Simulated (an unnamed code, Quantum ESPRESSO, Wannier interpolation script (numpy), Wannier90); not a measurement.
# Spin Hall response of HfTc, part 2 of 2

Wanted: a Wannier model of HfTc with spin–orbit coupling and its spin Hall conductivity.

unnamed code; PBE with U = 1 eV on Hf, plane waves, spinors with spin–orbit coupling; Wannier interpolation.

So far. Step 2 (The state with spin–orbit coupling): The run, held to time reversal, converged; its Fermi energy lies at 21.28 eV on this program's zero. Step 3 (The Wannier set): The run wrote the overlaps, projections and energies for the next step.

## 4. Sums over the zone

Level of this step: Wannier interpolation of PBE+U plane-wave DFT on spinors with spin-orbit coupling, PAW potentials; rigid bands, intrinsic parts (Wannier interpolation script (numpy)).

Now the model is summed over the zone. Several meshes show the convergence; the finer ones use the symmetry of the state to skip equivalent points.

A script picks the subspace from the projections, lowers the spread by a short descent, and takes spin and orbital operators from the orthonormalised projections. Pairs of states closer than 0.02 eV are damped in the spin and orbital sums (the key broadening serves the optics alone). Meshes are rounded to multiples of the Wannier mesh, and the results are averaged over the point group, which imposes its zeros and equalities. The tops of the windows are set anew from the energies on the Wannier mesh. The key l_leaves_out drops the listed p shells from the orbital operator. 

File berry.in:

```
seed = w
model = projections
fermi_energy = 21.28226
temperature = 300
threads = 2
electrons = 11
meshes = 24 24 24  52 52 52  76 76 76
reduce_mesh = true
outer_window = 14.31 57.80
frozen_window = 14.31 24.28
subspace_iterations = 15
spread_steps = 150
start = atomic
l_leaves_out = 2 5  # p shells of the metals
broadening = 0.2
bands_file = bands.tsv
path = 0 0 0  0 0.5 0  0.5 0.5 0  0 0 0  0.5 0.5 0.5  0 0.5 0
check_window = 1.5
```

The run is started by

```
> python berry.py berry.in
```

What it wrote:

```text
Wannier interpolation of Berry-phase quantities

 bands 102, functions 36, k-points 64 (4 4 4), neighbours 6
 states in the outer window: 60 to 70; frozen: 12 to 20
 subspace: Omega_I = 35.4242 A^2 after 15 iterations; least singular value of the projections 4.35e-02; spread descent 122 steps; share on the trial orbitals 0.9863
 total spread 42.6917 A^2
   n      centre (A)                     spread (A^2)
   1    0.9263    0.0000    0.0000     1.3447
   2   -0.9262   -0.0001    0.0000     1.3447
   3    0.0000    0.0000    0.9262     1.3445
   4    0.0000    0.0000   -0.9262     1.3445
   5   -0.9262    0.0002    0.0000     1.3445
   6    0.9262   -0.0003    0.0000     1.3445
[...]
sums are averaged over 96 operations of the point group (48 with time reversal)
 Fermi level of the model for 11 electrons at 300 K: 21.3632 eV (+81 meV from the typed one)

 bands on the path within 1.5 eV of the Fermi level: miss against the run's own, r.m.s. 30.3 meV, largest 116 meV (902 levels)
 model ready after 19 s

 anomalous Hall conductivity at the Fermi level (S/cm)
   mesh            T = 0: yz          zx          xy    |  T: yz          zx          xy       seconds   points summed
   24   24   24          0.0         0.0         0.0  |         0.0         0.0         0.0      21.3     13824
   52   52   52          0.0         0.0         0.0  |         0.0         0.0         0.0       8.3      5376
   76   76   76          0.0         0.0         0.0  |         0.0         0.0         0.0      21.3     14080
 mesh 24 24 24: spin Hall z:xy x:yz y:zx     -32.1     -32.1     -32.1; orbital    2640.0    2640.0    2640.0; Nernst   0.000   0.000   0.000
 mesh 52 52 52: spin Hall z:xy x:yz y:zx     -32.8     -32.8     -32.8; orbital    2638.3    2638.3    2638.3; Nernst   0.000   0.000   0.000
 mesh 76 76 76: spin Hall z:xy x:yz y:zx     -32.8     -32.8     -32.8; orbital    2639.6    2639.6    2639.6; Nernst   0.000   0.000   0.000
 largest part removed by the averaging on the shifted mesh 24 24 24 (noise of model and mesh): ahc 0, shc 7, ohc 14

 at the Fermi level, T = 300 K: states below 11.000, density of states 1.643 /eV a cell
[...]
plasma energies xx yy zz (eV):    7.151    7.151    7.151
[...]
spin Hall conductivity ((hbar/e) S/cm); rows current, columns field
   x         0.0        0.0        0.0
             0.0        0.0      -32.8
             0.0       32.8        0.0
   y         0.0        0.0       32.8
             0.0        0.0        0.0
           -32.8        0.0        0.0
   z         0.0      -32.8        0.0
            32.8        0.0        0.0
             0.0        0.0        0.0
 orbital (atom-centred) Hall conductivity ((hbar/e) S/cm); rows current, columns field
   x         0.0        0.0        0.0
             0.0        0.0     2639.6
             0.0    -2639.6        0.0
   y         0.0        0.0    -2639.6
             0.0        0.0        0.0
          2639.6        0.0        0.0
   z         0.0     2639.6        0.0
         -2639.6        0.0        0.0
             0.0        0.0        0.0
[...]
done after 70 s
```

Elapsed: 70 s, on 2 threads of Arm Neoverse V1, shared host; peak memory 0.44 GiB.

Counting electrons on the dense mesh moves the Fermi energy by +81 meV from the typed one; the mesh and smearing of the self-consistent run and the miss of the model all enter. All sums of the script use the moved value.

The model follows the run's bands within 1.5 eV of the Fermi energy to 30 meV r.m.s. and 116 meV at worst, inside the 50 and 400 meV that were set as limits.

Wannier model against the run's bands. Electronic bands along the path, in eV, zero at the Fermi level of the self-consistent run; # counts the bands kept:

```tsv
point	#7	#8	#9	#10	#11	#12	#13	#14
Γ	-0.23	-0.23	-0.23	-0.23	-0.02	-0.02	3.77	3.77
0.53 of the way	-0.37	-0.37	-0.21	-0.21	0.29	0.29	1.79	1.79
X	-0.40	-0.40	-0.17	-0.17	0.06	0.06	0.76	0.76
0.47 of the way	-1.06	-1.06	-0.88	-0.88	-0.16	-0.16	2.08	2.08
M	-1.85	-1.85	1.75	1.75	1.80	1.80	2.29	2.29
0.47 of the way	-1.16	-1.16	-0.60	-0.60	-0.11	-0.11	2.14	2.14
Γ	-0.23	-0.23	-0.23	-0.23	-0.02	-0.02	3.77	3.77
0.47 of the way	-1.34	-1.34	-1.25	-1.25	-1.19	-1.19	3.34	3.34
R	-0.81	-0.81	-0.74	-0.74	-0.74	-0.74	1.89	1.89
0.53 of the way	-1.63	-1.63	-0.99	-0.99	-0.19	-0.19	2.31	2.31
X	-0.40	-0.40	-0.17	-0.17	0.06	0.06	0.76	0.76
```

The same for DFT:

```tsv
point	#7	#8	#9	#10	#11	#12	#13	#14
Γ	-0.23	-0.23	-0.23	-0.23	-0.02	-0.02	3.44	3.44
X	-0.40	-0.40	-0.17	-0.17	0.06	0.06	0.76	0.76
M	-1.85	-1.85	1.75	1.75	1.80	1.80	2.29	2.29
Γ	-0.23	-0.23	-0.23	-0.23	-0.02	-0.02	3.44	3.44
R	-0.81	-0.81	-0.74	-0.74	-0.74	-0.74	1.89	1.89
X	-0.40	-0.40	-0.17	-0.17	0.06	0.06	0.76	0.76
```

On the meshes from coarse to fine the spin Hall component z:xy at 300 K reads -32, -33 and -33 (hbar/e) S/cm. The last step changes it by under 1 %, so at the Fermi energy the sum has settled for this model.

T = 300 K, mesh [76, 76, 76]. Table of spin Hall conductivity, z:xy = x:yz = y:zx by shift of the Fermi energy, zero at the neutral filling:

```tsv
shift of the Fermi energy (eV)	spin Hall conductivity, z:xy = x:yz = y:zx ((hbar/e) S/cm)
-1.50	-63.1
-1.40	-138
-1.30	-339
-1.20	-423
-1.10	-564
-1.00	-551
-0.90	-185
-0.80	382
-0.65	688
-0.55	743
-0.45	434
-0.35	65.9
-0.25	-59.3
-0.15	-85
-0.05	-57.2
0.00	-32.8
0.05	-14.3
0.15	14.5
0.25	45.7
0.35	73.9
0.45	109
0.55	114
0.65	102
0.80	102
0.90	105
1.00	110
1.10	116
1.20	122
1.30	131
1.40	144
1.50	164
```

## 5. A variant

One choice of the model is changed to see whether the results hang on it: a long subspace iteration.

berry.in: that of step 4 with these lines changed.

```diff
@@ -6,3 +6,3 @@
 electrons = 11
-meshes = 24 24 24  52 52 52  76 76 76
+meshes = 24 24 24  52 52 52
 reduce_mesh = true
@@ -10,3 +10,2 @@
 frozen_window = 14.31 24.28
-subspace_iterations = 15
 spread_steps = 150
@@ -15,2 +14,3 @@
 broadening = 0.2
+subspace_iterations = 120
 bands_file = bands.tsv
```

The run is started by

```
> python berry.py berry.in
```

What it wrote:

```text
Wannier interpolation of Berry-phase quantities

 bands 102, functions 36, k-points 64 (4 4 4), neighbours 6
 states in the outer window: 60 to 70; frozen: 12 to 20
 subspace: Omega_I = 35.4148 A^2 after 67 iterations; least singular value of the projections 4.35e-02; spread descent 123 steps; share on the trial orbitals 0.9854
 total spread 42.5415 A^2
   n      centre (A)                     spread (A^2)
   1    0.9297    0.0001    0.0000     1.3350
   2   -0.9296    0.0000    0.0000     1.3350
   3   -0.0001    0.0000    0.9296     1.3350
   4    0.0001    0.0000   -0.9296     1.3350
   5   -0.9296    0.0005    0.0000     1.3349
   6    0.9296   -0.0005    0.0000     1.3350
[...]
sums are averaged over 96 operations of the point group (48 with time reversal)
 Fermi level of the model for 11 electrons at 300 K: 21.3624 eV (+80 meV from the typed one)

 bands on the path within 1.5 eV of the Fermi level: miss against the run's own, r.m.s. 31.0 meV, largest 119 meV (902 levels)
 model ready after 22 s

 anomalous Hall conductivity at the Fermi level (S/cm)
   mesh            T = 0: yz          zx          xy    |  T: yz          zx          xy       seconds   points summed
   24   24   24          0.0         0.0         0.0  |         0.0         0.0         0.0      21.1     13824
   52   52   52          0.0         0.0         0.0  |         0.0         0.0         0.0       8.6      5376
 mesh 24 24 24: spin Hall z:xy x:yz y:zx     -31.0     -31.0     -31.0; orbital    2635.6    2635.6    2635.6; Nernst   0.000   0.000   0.000
 mesh 52 52 52: spin Hall z:xy x:yz y:zx     -32.0     -32.0     -32.0; orbital    2634.6    2634.6    2634.6; Nernst   0.000   0.000   0.000
 largest part removed by the averaging on the shifted mesh 24 24 24 (noise of model and mesh): ahc 0, shc 7, ohc 14

 at the Fermi level, T = 300 K: states below 10.997, density of states 1.636 /eV a cell
[...]
plasma energies xx yy zz (eV):    7.157    7.157    7.157
[...]
spin Hall conductivity ((hbar/e) S/cm); rows current, columns field
   x         0.0        0.0        0.0
             0.0        0.0      -32.0
             0.0       32.0        0.0
   y         0.0        0.0       32.0
             0.0        0.0        0.0
           -32.0        0.0        0.0
   z         0.0      -32.0        0.0
            32.0        0.0        0.0
             0.0        0.0        0.0
 orbital (atom-centred) Hall conductivity ((hbar/e) S/cm); rows current, columns field
   x         0.0        0.0        0.0
             0.0        0.0     2634.6
             0.0    -2634.6        0.0
   y         0.0        0.0    -2634.6
             0.0        0.0        0.0
          2634.6        0.0        0.0
   z         0.0     2634.6        0.0
         -2634.6        0.0        0.0
             0.0        0.0        0.0
[...]
done after 52 s
```

The job ended after 52 s (2 threads; peak memory 0.46 GiB).

This step gave:

```yaml
gauge_invariant_spread: 35.41 Å²
miss_along_the_path_near_the_fermi_energy_r_m_s: 0.03102 eV
miss_along_the_path_near_the_fermi_energy_largest: 0.1190 eV
total_spread: 42.54 Å²
```

On the same mesh the spin Hall value goes from -32.8 to -32 (hbar/e) S/cm, a change of 2.4 %, so on this mesh it hardly hangs on this choice.

## 6. Another try

One choice of the model is changed to see whether the results hang on it: neither subspace iterations nor spread descent (projections alone).

berry.in: that of step 5 with these lines changed.

```diff
@@ -10,3 +10,2 @@
 frozen_window = 14.31 24.28
-spread_steps = 150
 start = atomic
@@ -14,3 +13,4 @@
 broadening = 0.2
-subspace_iterations = 120
+spread_steps = 0
+subspace_iterations = 0
 bands_file = bands.tsv
```

The run is started by

```
> python berry.py berry.in
```

What it wrote:

```text
Wannier interpolation of Berry-phase quantities

 bands 102, functions 36, k-points 64 (4 4 4), neighbours 6
 states in the outer window: 60 to 70; frozen: 12 to 20
 subspace: Omega_I = 39.3055 A^2 [...]; least singular value of the projections 4.36e-02; [...]; share on the trial orbitals 0.9989
 total spread 70.1673 A^2
   n      centre (A)                     spread (A^2)
   1    0.0000    0.0000    0.0000     3.0712
   2    0.0000    0.0000    0.0000     3.0712
   3    0.0000    0.0000    0.0000     3.2706
   4    0.0000    0.0000    0.0000     3.2706
   5    0.0000    0.0000    0.0000     3.2706
   6    0.0000    0.0000    0.0000     3.2706
[...]
sums are averaged over 96 operations of the point group (48 with time reversal)
 Fermi level of the model for 11 electrons at 300 K: 21.3305 eV (+48 meV from the typed one)

 bands on the path within 1.5 eV of the Fermi level: miss against the run's own, r.m.s. 67.7 meV, largest 650 meV (910 levels)
 model ready after 3 s

 anomalous Hall conductivity at the Fermi level (S/cm)
   mesh            T = 0: yz          zx          xy    |  T: yz          zx          xy       seconds   points summed
   24   24   24          0.0         0.0         0.0  |         0.0         0.0         0.0      18.6     13824
   52   52   52          0.0         0.0         0.0  |         0.0         0.0         0.0       7.4      5376
 mesh 24 24 24: spin Hall z:xy x:yz y:zx    -188.0    -188.0    -188.0; orbital    3461.2    3461.2    3461.2; Nernst   0.000   0.000   0.000
 mesh 52 52 52: spin Hall z:xy x:yz y:zx    -192.5    -192.5    -192.5; orbital    3462.9    3462.9    3462.9; Nernst   0.000   0.000   0.000
 largest part removed by the averaging on the shifted mesh 24 24 24 (noise of model and mesh): ahc 0, shc 7, ohc 9

 at the Fermi level, T = 300 K: states below 10.995, density of states 1.512 /eV a cell
[...]
plasma energies xx yy zz (eV):    7.330    7.330    7.330
[...]
spin Hall conductivity ((hbar/e) S/cm); rows current, columns field
   x         0.0        0.0        0.0
             0.0        0.0     -192.5
             0.0      192.5        0.0
   y         0.0        0.0      192.5
             0.0        0.0        0.0
          -192.5        0.0        0.0
   z         0.0     -192.5        0.0
           192.5        0.0        0.0
             0.0        0.0        0.0
 orbital (atom-centred) Hall conductivity ((hbar/e) S/cm); rows current, columns field
   x         0.0        0.0        0.0
             0.0        0.0     3462.9
             0.0    -3462.9        0.0
   y         0.0        0.0    -3462.9
             0.0        0.0        0.0
          3462.9        0.0        0.0
   z         0.0     3462.9        0.0
         -3462.9        0.0        0.0
             0.0        0.0        0.0
[...]
done after 29 s
```

The job ended after 30 s (2 threads; peak memory 0.36 GiB).

Numbers from this step:

| Property | Result |
| --- | --- |
| gauge-invariant spread | 39.31 Å² |
| miss along the path near the Fermi energy, r.m.s. | 0.06774 eV |
| miss along the path near the Fermi energy, largest | 0.6504 eV |
| total spread | 70.17 Å² |

The miss along the path goes from 30 to 68 meV r.m.s. That is beyond the limits, so its sums don't count.

## 7. By hand

The volume an atom is 17.48 Å³, and its cube root, d = 2.60 Å, serves as a length scale. One conductance quantum over that length gives (e²/h)/d = 3.874×10⁻⁵ S / 2.60×10⁻⁸ cm = 1490 S/cm. The computed -33 (ħ/e) × S/cm is -0.02 of that. For a sample with a resistivity of 50 μΩ cm (σ = 2×10⁴ S/cm, a value assumed for the example) the spin Hall angle, θ = (2e/ħ) σ_s/σ, would be 2 × -33/20000 = -0.33 %; authors who leave out the factor 2 quote half of that.

## 8. What came out

| Property | Result |
| --- | --- |
| spin Hall conductivity z:xy (spin:current,field) at 300 K | -33 (hbar/e) S/cm |
| orbital Hall conductivity z:xy at 300 K, atom-centred L of d and f shells and p of p-block atoms | 2640 (hbar/e) S/cm |
| Wannier functions | 36, miss along the path 30 meV r.m.s. near the Fermi energy |

What this shows: The spin Hall conductivity z:xy is -33 (hbar/e) S/cm, a small value. Within ±1.0 eV this spin Hall component is largest in size, about 761, with the Fermi energy shifted by -0.60 eV, and it changes sign in that range; away from zero shift the mesh wasn't checked. Only the intrinsic part is computed; wherever there are carriers, scattering adds side-jump and skew parts of either sign.

[Logs and program files are shortened in this print: banners, set-up blocks, solver, clock and traceback lines can be left out without a mark of their own.]

[Logs are printed without paths, hosts, clocks, repeated set-up lines and the standing remarks that a program may print on its own settings, such as how far it seeks lower states.]

[Hosts, paths, dates, database ids (printed as entryN), source tags and the programs' standing remarks are cut or masked in the printed files.]

[Where a cell is said to come from a database of computed structures, the database is the Materials Project.]

[Lattice constants of own cells that a recipe calls measured were typed without a cited source.]

[This study's Quantum ESPRESSO runs used version 7.5.]
